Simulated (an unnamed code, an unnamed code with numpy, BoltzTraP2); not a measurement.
## CsH: gap and masses at several levels of theory

Aim: how much do the gap and the masses of CsH depend on the level of theory, and what does each level cost?

Program: the unnamed code. Level of theory: DFT PBEsol, scalar-relativistic, plane waves, PAW, in the first sound run; inputs show where later runs differ. Results are calculated unless marked as measured.

The database entry behind the starting cell differs from later determinations by our own check (0.1 to 0.3 % short, probably kX units), so it need not match the best structure at ambient conditions.

## (1) The starting structure

It takes space group Fm-3m (No. 225, cubic). Conventional cell: a = 6.376 Å, b = 6.376 Å, c = 6.376 Å, α = 90.00°, β = 90.00°, γ = 90.00°. Nearest to Cs lie 6 H at 3.19 Å. Nearest to H lie 6 Cs at 3.19 Å. Farther neighbours are not listed.

## (2) Run at the given cell

The cell keeps its given size, so that the results do not carry the functional's error in volume. Symmetry or small forces leave the ions in place.

The input, input.yaml:

```yaml
crystal:
  lattice:
    - [0.0, 3.188, 3.188]
    - [3.188, 0.0, 3.188]
    - [3.188, 3.188, 0.0]
  atoms:
    - { symbol: Cs, position: [0.0, 0.0, 0.0] }
    - { symbol: H, position: [0.5, 0.5, 0.5] }
kpoints:
  mp_grid: { grid: [8, 8, 8] }
hamiltonian:
  xc: pbesol
scf:
  occupations: { method: gaussian, width: 0.02 }
output:
  forces: true
  stress: true
  eigenvalues: true
  populations: true
  write_density: true
  write_potential: true
  elf: true
  volumetric_format: npy
```

Run with:

```sh
$ dft run input.yaml --threads 2 --pin off --max-ram 5120MiB --backend cpu --events-out ev --progress --plain --runs-dir out
```

Numbers of over 12 decimals in the logs are rounded to 6 here.

The program printed:

```text
Engine: dft, x86_64-unknown-linux-gnu
Pseudopotentials: kind: paw
Pseudopotential: Cs, paw, valence charge 9, recommended cutoff 420 eV (normal), Cs.paw
Pseudopotential: H, paw, valence charge 1, recommended cutoff 420 eV (normal), H.paw
Functional definition: PBEsol
  exchange = pbesol_x
  correlation = pbesol_c
Crystal: 2 atoms, lattice volume = 64.801 Å³
[...]
k-point 2: bands = ["-18.1731", "-5.1065", "-4.6968", "-4.6968", "2.2830", "6.7462", "8.3918", "8.3918", "8.9993"]
  k-point 28: bands = ["-18.1085", "-5.1574", "-5.1574", "-4.9687", "2.4959", "7.3155", "7.3155", "8.3094", "11.5372"]
--- Löwdin populations: 2 sites ---
  site symbol       q [e]
     0     Cs      8.3250
     1      H      1.5931
  spilling = 0.008194 (of n_electrons = 10.000000)
[key lines of the parts left out:]
SCF converged after 6 iterations
Free energy (F): -5601.793542 eV
Fermi energy:    4.305766 eV
P = ⅓ Tr σ = -0.5232 GPa (-5.232 kbar)
```

The job ended after 0.79 s (2 threads of Intel Xeon Platinum 8375C at 2.90GHz (Ice Lake), shared host; peak memory 0.39 GiB).

This step gave:

```yaml
free_energy: -5601.7935 eV
pressure: -0.5232 GPa
energy_per_atom: -2800.8968 eV
volume_per_atom: 32.40 Å³
vbm_k: 0, 0, -0.5
cbm_k: 0, 0, -0.5
gap_on_the_ground_state_mesh: 2.146 eV
direct_gap_on_the_ground_state_mesh: 2.146 eV
```

At this level the gap is 2.15 eV on the k-mesh of the self-consistent run, which can miss the band edges.

## (3) Curvature at the band edges

The curvature is taken from levels at small steps around each extremum, in 13 directions and at two step lengths.

input.yaml, the sections that differ from step 2:

```yaml
scf:
  occupations: { method: gaussian, width: 0.01 }
  n_extra_bands: 8
output:
  eigenvalues: true
  eigenstates:
    kpoints:
      - [0.0, 0.0, -0.5]
      - [0.0, 0.004059088, -0.495940912]
      - [0.004059088, 0.0, -0.495940912]
      - [0.004059088, 0.004059088, -0.5]
      - [0.002870208, 0.002870208, -0.494259583]
      - [-0.002870208, 0.002870208, -0.5]
      - [0.002870208, 0.005740417, -0.497129792]
      - [-0.002870208, 0.0, -0.497129792]
      [... 151 more points cut here ...]
checkpoint:
  read: start.run
  write: ck
  compress: false
  write_wavefunctions: false
  write_every: 100000
# crystal, kpoints, hamiltonian: as in step 2
```

The program printed:

```text
Warning: checkpoint.read: basis.xc_grid differs: saved 2, current 1 (points along each axis for each point of the dense box; where the key is left out runs that use forces, runs that use the stress, dielectric runs by a finite field, finite-displacement phonons, runs of phonons.displacement_patterns under a GGA or a meta-GGA, phonons by method: dfpt, dielectric runs by the response, runs on support functions, runs on [...]
[...]
--- Band table (eV; the first three rows and the last of 29) ---
  k-point 0: bands = [... 1 lower, -4.6491, -4.6491, -4.6491, 1.4556, 8.3716, 8.3716, 8.3716, 9.0462, ... 4 higher]
  k-point 1: bands = [... 1 lower, -4.7920, -4.6632, -4.6632, 1.6987, 7.8454, 8.4799, 8.4799, 8.8459, ... 4 higher]
  k-point 2: bands = [... 1 lower, -5.1065, -4.6968, -4.6968, 2.2830, 6.7461, 8.3918, 8.3918, 8.9993, ... 4 higher]
  k-point 28: bands = [... 1 lower, -5.1574, -5.1574, -4.9687, 2.4959, 7.3155, 7.3155, 8.3094, 11.5372, ... 4 higher]
[key lines of the parts left out:]
SCF converged after 2 iterations
Free energy (F): -5601.793543 eV
Fermi energy:    4.305768 eV
```

Wall time 1.9 s (2 threads); peak memory 0.39 GiB.

This step gave:

```
gap                             : 2.146 eV
least direct gap at the extrema : 2.146 eV
```

Principal masses from central differences at 0.008 and 0.03 1/Å; none where several bands meet, where no mass tensor could be fitted or where the gap at the point is too small for a parabola. Band extrema:

| band | point | k1 | k2 | k3 | valleys in the zone | degeneracy | E - E_VBM (eV) | direct gap there (eV) | m1 (m_e) | m2 (m_e) | m3 (m_e) | DOS mass of one valley (m_e) | conductivity mass (m_e) | non-parabolicity (1/eV) |
| --- | --- | --- | --- | --- | --- | --- | --- | --- | --- | --- | --- | --- | --- | --- |
| conduction | L | 0 | 0 | -0.5 | 4 | 1 | 2.146 | 2.146 | 0.367 | 0.507 | 0.507 | 0.455 | 0.449 | - |
| conduction | X | 0 | -0.5 | -0.5 | 3 | 1 | 3.058 | 4.233 | 0.801 | 0.801 | 1.2 | 0.915 | 0.9 | - |
| valence | L | 0 | 0 | -0.5 | 4 | 1 | 0 | 2.146 | 0.468 | 0.869 | 0.869 | 0.707 | 0.676 | - |

The refined gap is 2.146 eV, within a few meV of the value on the ground-state mesh. Spin–orbit coupling is left out, and with these heavy atoms it can move the edges and change the masses.

## (4) Self-consistent run, r2SCAN

The same cell under r2SCAN, with the cutoff that its files recommend.

This step: DFT r2SCAN, scalar-relativistic, plane waves, PAW (unnamed code).

input.yaml, the sections that differ from step 3:

```yaml
hamiltonian:
  xc: r2scan
scf:
  occupations: { method: gaussian, width: 0.01 }
output:
  forces: true
  stress: true
  eigenvalues: true
  populations: true
  write_density: true
  write_potential: true
  elf: true
  volumetric_format: npy
# crystal, kpoints: as in step 3
# checkpoint: removed
```

The program printed:

```text
[...]
Crystal: 2 atoms, lattice volume = 64.801 Å³
Basis set: ecut = 500 eV, 1639 PW (Γ), exchange–correlation on 144×144×144 points (64 copies of the dense FFT grid, shifted against one another)
Bands: 9, of which v1, the nominal top of the filled ones, is band 5 counted from 1 (4 counted from 0)
Symmetry: 48 space group operations
[...]
k-points: 29 of 512
[...]
--- Stress (GPa, compression-positive) ---
        0.014431       0.000000       0.000000
        0.000000       0.014431      -0.000000
       -0.000000       0.000000       0.014431
  P = ⅓ Tr σ = 0.0144 GPa (0.144 kbar)
--- Band table (eV; the first three rows and the last of 29) ---
[...]
--- Löwdin populations: 2 sites ---
  site symbol       q [e]
     0     Cs      8.2926
     1      H      1.6371
  spilling = 0.007033 (of n_electrons = 10.000000)
[key lines of the parts left out:]
SCF converged after 6 iterations
Free energy (F): -5702.390688 eV
Fermi energy:    4.397220 eV
```

Run time: 1.8 s. Hardware: 2 threads; peak memory 0.58 GiB; 3.3 s of CPU time.

This step gave:

* free energy: -5702.3907 eV
* pressure: 0.01443 GPa
* energy per atom: -2851.1953 eV
* gap on the ground-state mesh: 2.681 eV
* direct gap on the ground-state mesh: 2.681 eV

Against step 2 (now r2SCAN, cutoff 500 eV and smearing width 0.01 eV), the gap on the ground-state mesh goes from 2.15 to 2.68 eV.

## (5) Curvature at the band edges, r2SCAN

The geometry of step 3 again, with the functional and the cutoff changed.

input.yaml, the sections that differ from step 4:

```yaml
scf:
  occupations: { method: gaussian, width: 0.01 }
  n_extra_bands: 8
output:
  eigenvalues: true
  eigenstates:
    kpoints:
      - [0.0, 0.0, -0.5]
      - [0.0, 0.004059088, -0.495940912]
      - [0.004059088, 0.0, -0.495940912]
      - [0.004059088, 0.004059088, -0.5]
      - [0.002870208, 0.002870208, -0.494259583]
      - [-0.002870208, 0.002870208, -0.5]
      - [0.002870208, 0.005740417, -0.497129792]
      - [-0.002870208, 0.0, -0.497129792]
      [... 151 more points cut here ...]
checkpoint:
  read: start.run
  write: ck
  compress: false
  write_wavefunctions: false
  write_every: 100000
# crystal, kpoints, hamiltonian: as in step 4
```

Total energies of two functionals don't compare. The cutoff isn't typed and follows the default for these files.

The program printed:

```text
[...]
Crystal: 2 atoms, lattice volume = 64.801 Å³
Basis set: ecut = 500 eV, 1639 PW (Γ), exchange–correlation on 144×144×144 points (64 copies of the dense FFT grid, shifted against one another)
Bands: 13, of which v1, the nominal top of the filled ones, is band 5 counted from 1 (4 counted from 0)
Symmetry: 48 space group operations
[...]
k-points: 29 of 512
[...]
--- Band table (eV; the first three rows and the last of 29) ---
  k-point 0: bands = [... 1 lower, -5.0914, -5.0914, -5.0914, 1.4217, 8.7608, 8.7608, 8.7608, 9.4081, ... 4 higher]
  k-point 1: bands = [... 1 lower, -5.2305, -5.1051, -5.1051, 1.6519, 8.1978, 8.8732, 8.8732, 9.2206, ... 4 higher]
  k-point 2: bands = [... 1 lower, -5.5395, -5.1379, -5.1379, 2.2027, 7.0683, 8.8059, 8.8059, 9.3897, ... 4 higher]
  k-point 28: bands = [... 1 lower, -5.5879, -5.5879, -5.4056, 2.3398, 7.6304, 7.6304, 8.8250, 12.0276, ... 4 higher]
[key lines of the parts left out:]
SCF converged after 3 iterations
Free energy (F): -5702.390688 eV
Fermi energy:    4.397222 eV
```

Wall time 3.9 s (2 threads); peak memory 0.54 GiB.

Numbers from this step:

| Item | Value |
| --- | --- |
| gap | 2.681 eV |
| least direct gap at the extrema | 2.681 eV |

Principal masses from central differences at 0.008 and 0.03 1/Å; none where several bands meet, where no mass tensor could be fitted or where the gap at the point is too small for a parabola. Band extrema:

| band | point | k1 | k2 | k3 | valleys in the zone | degeneracy | E - E_VBM (eV) | direct gap there (eV) | m1 (m_e) | m2 (m_e) | m3 (m_e) | DOS mass of one valley (m_e) | conductivity mass (m_e) | non-parabolicity (1/eV) |
| --- | --- | --- | --- | --- | --- | --- | --- | --- | --- | --- | --- | --- | --- | --- |
| conduction | L | 0 | 0 | -0.5 | 4 | 1 | 2.681 | 2.681 | 0.408 | 0.507 | 0.507 | 0.471 | 0.469 | - |
| conduction | X | 0 | -0.5 | -0.5 | 3 | 1 | 3.516 | 4.651 | 0.782 | 0.782 | 1.16 | 0.891 | 0.877 | - |
| valence | L | 0 | 0 | -0.5 | 4 | 1 | 0 | 2.681 | 0.565 | 0.911 | 0.911 | 0.777 | 0.757 | - |

The gap goes from 2.15 eV at the first level to 2.68 eV.

## (6) The levels side by side

This step: a comparison of the levels above (unnamed code with numpy post-processing).

Conductivity masses. Electrons: from the curvature at the edge. Holes: from the curvature at the edge. CPU times add up the ground-state, band and mass runs of each level on shared hosts; where the first level's ground state is a relaxation, they do not compare like with like.

| level | gap (eV) | VBM | CBM | electron conductivity mass (mₑ) | hole conductivity mass (mₑ) | CPU (s) |
| --- | --- | --- | --- | --- | --- | --- |
| PBEsol, PAW | 2.146 | L | L | 0.449 | 0.676 | 9 |
| r2SCAN, PAW | 2.681 | L | L | 0.469 | 0.757 | 19 |

## (7) What came out

```yaml
pbesol_paw: gap 2.15 eV, L to L, electron conductivity mass 0.449 mₑ
r2scan_paw: gap 2.68 eV, L to L, electron conductivity mass 0.469 mₑ
```

The electron mass moves less than the gap (0.45 to 0.47 mₑ), so the choice among these levels matters little for it. Every level here is semilocal, and such functionals tend to give gaps that are too small, so their spread is no measure of the error. All levels share one cell, so the differences come from the level of theory, with the cutoffs and files that go with it.

[Launcher and loader lines and one remark on files are left out of these logs.]

[Logs are printed without paths, hosts, clocks, repeated set-up lines and the standing remarks that a program may print on its own settings, such as how far it seeks lower states.]

[Hosts, paths, dates, database ids (printed as entryN), source tags and the programs' standing remarks are cut or masked in the printed files.]
